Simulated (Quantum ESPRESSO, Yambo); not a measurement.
# Quasiparticle gap of GaAs (P6_3mc) in Yambo, part 2 of 3

Aim: the G0W0 gap of GaAs (P6_3mc) on LDA, step by step.

Quantum ESPRESSO 7.5 and Yambo 5.3.0; LDA and many-body steps on it, plane waves. Known limits of the many-body steps: not at the basis limit; no spin-orbit coupling; coarse k mesh.

So far. Step 2 (Ground state): The gap is direct, at Γ. Step 3 (Bands along the symmetry lines): The gap is 0.235 eV, as in the run before at this level.

## 4. Empty states on the mesh, 6×6×4 mesh, 106 bands

Level of this step: DFT, LDA, plane waves, norm-conserving pseudopotentials (Quantum ESPRESSO).

The sums over transitions need many empty states on a uniform mesh; this step solves for them.

pw.in

```
&control
  calculation = 'nscf'
  prefix = 'x'
  outdir = 'o'
  pseudo_dir = 'pseudo'
/
&system
  ibrav = 0
  nat = 4
  ntyp = 2
  ecutwfc = 104.0
  nbnd = 106
  force_symmorphic = .true.
/
&electrons
  conv_thr = 1e-9
  electron_maxstep = 80
  diago_full_acc = .true.
  diago_thr_init = 5e-6
/
ATOMIC_SPECIES
  Ga 69.723 Ga.upf
  As 74.922 As.upf
CELL_PARAMETERS angstrom
  3.9935904432 0.0000000000 0.0000000000
  -1.9967952216 3.4585507761 0.0000000000
  0.0000000000 0.0000000000 6.5861091900
ATOMIC_POSITIONS crystal
  Ga 0.3333333333 0.6666666667 1.0000000000
  Ga 0.6666666667 0.3333333333 0.5000000000
  As 0.3333333333 0.6666666667 0.3740159000
  As 0.6666666667 0.3333333333 0.8740159000
K_POINTS automatic
  6 6 4 0 0 0
```

The run is started by

```bash
$ OMP_NUM_THREADS=1 mpirun -n 4 pw.x -nk 4 -in pw.in > pw.out
```

Log:

```text
[banner, memory and clock lines left out]
Program PWSCF v.7.5 starts

     Atomic positions and unit cell read from directory:
     o/x.save/

     Message from routine setup:
     using ibrav=0 with symmetry is DISCOURAGED, use correct ibrav instead

     G-vector sticks info

     bravais-lattice index     =            0
     lattice parameter (alat)  =       7.5468  a.u.
     unit-cell volume          =     613.8796 (a.u.)^3
     number of atoms/cell      =            4
     number of atomic types    =            2
     number of electrons       =        88.00
     number of Kohn-Sham states=          106
     kinetic-energy cutoff     =     104.0000  Ry
     charge density cutoff     =     416.0000  Ry
     Exchange-correlation= SLA  PW   NOGX NOGC
                           (   1   4   0   0   0   0   0)

     celldm(1)=   7.546792  celldm(2)=   0.000000  celldm(3)=   0.000000
     celldm(4)=   0.000000  celldm(5)=   0.000000  celldm(6)=   0.000000

     crystal axes: (cart. coord. in units of alat)
               a(1) = (   1.000000   0.000000   0.000000 )
               a(2) = (  -0.500000   0.866025   0.000000 )
               a(3) = (   0.000000   0.000000   1.649170 )

     reciprocal axes: (cart. coord. in units 2 pi/alat)
               b(1) = (  1.000000  0.577350 -0.000000 )
               b(2) = (  0.000000  1.154701  0.000000 )
               b(3) = (  0.000000 -0.000000  0.606366 )
     Pseudo is Norm-conserving + core correction, Zval = 21.0
     Generated using ONCVPSP code by D. R. Hamann
     Using radial grid of 1858 points,  6 beta functions with:
     Pseudo is Norm-conserving + core correction, Zval = 23.0
     Generated using ONCVPSP code by D. R. Hamann
     Using radial grid of 1326 points,  6 beta functions with:
     Ga               21.00    69.72300     Ga( 1.00)
     As               23.00    74.92200     As( 1.00)

      6 Sym. Ops. (no inversion) found

   Cartesian axes

     site n.     atom                  positions (alat units)
         1        Ga     tau(   1) = (  -0.0000000   0.5773503   1.6491699  )
         2        Ga     tau(   2) = (   0.5000000   0.2886751   0.8245850  )
         3        As     tau(   3) = (  -0.0000000   0.5773503   0.6168158  )
         4        As     tau(   4) = (   0.5000000   0.2886751   1.4414007  )

     number of k points=    24
                       cart. coord. in units 2pi/alat
        k(    1) = (   0.0000000   0.0000000   0.0000000), wk =   0.0138889
        k(    2) = (   0.0000000   0.0000000   0.1515914), wk =   0.0277778
        k(    3) = (   0.0000000   0.0000000  -0.3031828), wk =   0.0138889
[...]
[... 12 further rows ...]
        k(   23) = (   0.0000000  -0.3849002   0.1515914), wk =   0.0833333
        k(   24) = (  -0.1666667  -0.4811252   0.1515914), wk =   0.1666667

     Dense  grid:    88095 G-vectors     FFT dimensions: (  50,  50,  81)

     The potential is recalculated from file :
     o/x.save/charge-density

     Starting wfcs are   52 randomized atomic wfcs +   54 random wfcs

     Band Structure Calculation

     End of band structure calculation

          k = 0.0000 0.0000 0.0000 ( 10997 PWs)   bands (ev):

  -174.3987-174.3987-133.4059-133.4059-118.3262-118.3262-118.3193-118.3193
  -118.3192-118.3192 -84.6206 -84.6206 -84.6182 -84.6182 -84.6180 -84.6180
   -25.8504 -25.8502 -25.8455 -25.8455 -25.8449 -25.8449 -25.8361 -25.8361
   -25.8357 -25.8357  -5.5442  -5.4677  -5.4635  -5.4635  -5.4513  -5.4513
    -5.3976  -5.3976  -5.3856  -5.3856  -3.3279  -1.6075   2.7517   8.2666
[...]
49.2913  49.2914

          k = 0.0000 0.0000 0.1516 ( 11014 PWs)   bands (ev):

  -174.3987-174.3987-133.4059-133.4059-118.3262-118.3262-118.3193-118.3193
  -118.3192-118.3192 -84.6207 -84.6206 -84.6181 -84.6181 -84.6180 -84.6180
[...]
47.6223  48.4882

          k = 0.0000 0.0000-0.3032 ( 11044 PWs)   bands (ev):

  -174.3987-174.3987-133.4059-133.4059-118.3262-118.3262-118.3193-118.3193
  -118.3192-118.3192 -84.6207 -84.6207 -84.6181 -84.6181 -84.6181 -84.6181
[...]
41.2705  41.2705  42.1593  42.1593  44.9795  44.9795  44.9795  44.9795
    45.0825  45.0825  45.0825  45.0825  45.9895  45.9895  46.6892  46.6892
    49.0637  49.0637

          k = 0.0000 0.1925 0.0000 ( 11003 PWs)   bands (ev):

     [... further k-points ...]

     highest occupied, lowest unoccupied level (ev):     9.5149    9.7499

     XML data file, pseudopotentials, collected wavefunctions
```

Run time: 56 s. Hardware: 4 MPI ranks of Arm Neoverse V1, shared host; peak memory 0.67 GiB; 3.7 min of CPU time.

This step gave:

- gap: 0.2350 eV
- k of the valence top: 0, 0, 0
- k of the conduction bottom: 0, 0, 0
- least direct gap: 0.2350 eV
- k points computed: 24
- lowest point of the top converged band, above the valence top: 37.54 eV

On this mesh the gap is 0.235 eV.

## 5. Conversion and set-up

This step: Yambo 5.3.0; conversion and set-up on LDA, plane waves, norm-conserving pseudopotentials.

The states are converted to the many-body program's format and the q mesh is built.

The run is started by

```bash
$ (cd o/x.save; p2y > p2y.log; mv SAVE ../..); yambo > setup.log
```

Log:

```text
 Yambo, version 5.3.0

 [02] CORE Variables Setup
 =========================

  [02.01] Unit cells
  ==================

  Cell kind             :  HCP
  Atoms in the cell     :  Ga  As
  number of Ga atoms    :  2
  number of As atoms    :  2

  List of atomic masses
  Mass of Ga    :  69.72300
  Mass of As    :  74.92200

  List of atomic coordinates    : [cc]
  Ga1       : -0.37734E-09   4.3571       12.446      order 1
  Ga2       :  3.773396  2.178571  6.222971  order 2
  As1       : -0.37734E-09   4.3571       4.6550      order 3
  As2       :   3.77340   2.17857  10.87795  order 4

  Alat factors          :   7.54679   6.53571  12.44594 [a.u.]
  Direct lattice volume :  613.8796 [a.u.]
  Direct lattice vectors:  A[ 1 ]  A[ 2 ]  A[ 3 ]
   A[ 1 ]:  1.000000  0.000000  0.000000  [iru]
   7.546792  0.000000  0.000000  [cc]
   A[ 2 ]: -0.500000  1.000000  0.000000  [iru]
  -3.773396  6.535714  0.000000  [cc]
   A[ 3 ]:  0.000000  0.000000  1.000000  [iru]
    0.00000   0.00000  12.44594  [cc]

  Recip. lattice volume :  0.404070 [a.u.]
  Recip. lattice vectors:  B[ 1 ]  B[ 2 ]  B[ 3 ]
   B[ 1 ]:  1.000000  0.500000  0.000000  [iku]
   0.832564  0.480681 -0.000000  [cc]
   B[ 2 ]:  0.000000  1.000000  0.000000  [iku]
   0.000000  0.961362  0.000000  [cc]
   B[ 3 ]:  0.000000  0.000000  1.000000  [iku]
   0.000000 -0.000000  0.504838  [cc]

  [02.02] Symmetries
  ==================

  Inversion symmetry    : yes
  Spatial inversion     : no
  Inversion index       :   7
  K-space Time-reversal : yes
  Magnetic symmetries   : no
  Time-reversal derived K-space symmetries:   7  12
  Group table correct   : yes
  Symmetries units      :  [cc]

   [S  1]:   1.0000       0.0000       0.0000     -0.83852E-17   1.0000       0.0000       0.0000       0.0000       1.0000
   [S  2]: -0.500000  0.866025  0.000000 -0.866025 -0.500000  0.000000  0.000000  0.000000  1.000000
   [S  3]: -0.500000 -0.866025  0.000000  0.866025 -0.500000  0.000000  0.000000  0.000000  1.000000
   [S  4]:  -1.0000       0.0000       0.0000      0.83852E-17   1.0000       0.0000       0.0000       0.0000       1.0000
   [S  5]:  0.500000  0.866025  0.000000  0.866025 -0.500000  0.000000  0.000000  0.000000  1.000000
   [S  6]:  0.500000 -0.866025  0.000000 -0.866025 -0.500000  0.000000  0.000000  0.000000  1.000000
   [S* 7]:  -1.0000      -0.0000      -0.0000      0.83852E-17  -1.0000      -0.0000      -0.0000      -0.0000      -1.0000
   [S* 8]:  0.500000 -0.866025 -0.000000  0.866025  0.500000 -0.000000 -0.000000 -0.000000 -1.000000
   [S* 9]:  0.500000  0.866025 -0.000000 -0.866025  0.500000 -0.000000 -0.000000 -0.000000 -1.000000
   [S*10]:   1.0000      -0.0000      -0.0000     -0.83852E-17  -1.0000      -0.0000      -0.0000      -0.0000      -1.0000
   [S*11]: -0.500000 -0.866025 -0.000000 -0.866025  0.500000 -0.000000 -0.000000 -0.000000 -1.000000
[...]
K [14]         [rlu]:  0.166667  0.166667  0.250000
         WF components:  10999
  [... 9 further k-points ...]
  K [24]         [rlu]: -0.166667 -0.333333  0.250000
         WF components:  11000

  [02.05] Energies & Occupations
  ==============================

  [X] === General ===
  [X] Electronic Temperature                        :  0.000000  0.000000 [eV K]
  [X] Bosonic    Temperature                        :  0.000000  0.000000 [eV K]
  [X] Finite Temperature mode                       : no
  [X] El. density                                   :  0.96738E+24 [cm-3]
  [X] Fermi Level                                   :  9.514924 [eV]

  [X] === Gaps and Widths ===
  [X] Conduction Band Min                           :  0.234979 [eV]
  [X] Valence Band Max                              :  0.000000 [eV]
  [X] Filled Bands                                  :   44
  [X] Empty Bands                                   :   45  106
  [X] Direct Gap                                    :  0.234979 [eV]
  [X] Direct Gap localized at k                     :  1
  [X] Indirect Gap                                  :  0.234979 [eV]
  [X] Indirect Gap between kpts                     :  1  1
  [X] Last valence band width                       :  2.838107 [eV]
  [X] 1st conduction band width                     :  2.631242 [eV]

  E @ K [ 1]:  [eV]
  -183.9136 -183.9136 -142.9208 -142.9208 -127.8412 -127.8411 -127.8342 -127.8342
[...]
occ @ K [ 1]
[...]
E @ K [ 2]:  [eV]
[...]
occ @ K [ 2]
[...]
E @ K [ 3]:  [eV]
[...]
occ @ K [ 3]
[...]
E @ K [ 8]:  [eV]
[...]
occ @ K [ 8]
[...]
E @ K [ 9]:  [eV]
[...]
occ @ K [ 9]
[...]
E @ K [10]:  [eV]
[...]
occ @ K [10]
[...]
E @ K [11]:  [eV]
[...]
occ @ K [11]
[...]
E @ K [12]:  [eV]
[...]
occ @ K [12]
[...]
E @ K [13]:  [eV]
[...]
occ @ K [13]
[...]
E @ K [14]:  [eV]
[...]
occ @ K [14]
[...]
[... 9 further k-points ...]
  E @ K [24]:  [eV]
[...]
occ @ K [24]
[...]
0.000000  0.000000  0.000000  0.000000  0.000000  0.000000  0.000000  0.000000
   0.000000  0.000000  0.000000  0.000000  0.000000  0.000000  0.000000  0.000000

 [03] Transferred momenta grid and indexing
 ==========================================

 IBZ Q-points                                      :  24
 BZ  Q-points                                      :  144

 K/Q-points units:
 rlu = crystal or reduced units; cc = cartesian coordinates; iku = interal k-units

 Q [ 1]         [rlu]:  0.000000  0.000000  0.000000
 Q [ 2]         [rlu]:  0.000000  0.000000  0.250000
 Q [ 3]         [rlu]:  0.000000  0.000000 -0.500000
[...]
Q [ 8]         [rlu]: -0.32275E-17  0.33333      0.25000
 Q [ 9]         [rlu]: -0.32275E-17  0.33333     -0.50000
 Q [10]         [rlu]:  0.48412E-17 -0.50000       0.0000
     [... 12 further rows ...]
 Q [23]         [rlu]:  0.32275E-17 -0.33333      0.25000
 Q [24]         [rlu]: -0.166667 -0.333333  0.250000

  [03.01] X indexes
  =================

   [03.01.01] Sigma indexes
   ========================

 [06] Game Over & Game summary
```

[end of part 2 of 3]

[Paths, hosts, dates, memory and timing lines, banners, echoed tables and standing remarks are left out of the program output.]

[Logs are printed without paths, hosts, clocks, repeated set-up lines and the standing remarks that a program may print on its own settings, such as how far it seeks lower states.]

[Runs of the session that timed out or met a known fault of the program may be left out.]

[Hosts, paths, dates, database ids (printed as entryN), source tags and the programs' standing remarks are cut or masked in the printed files.]
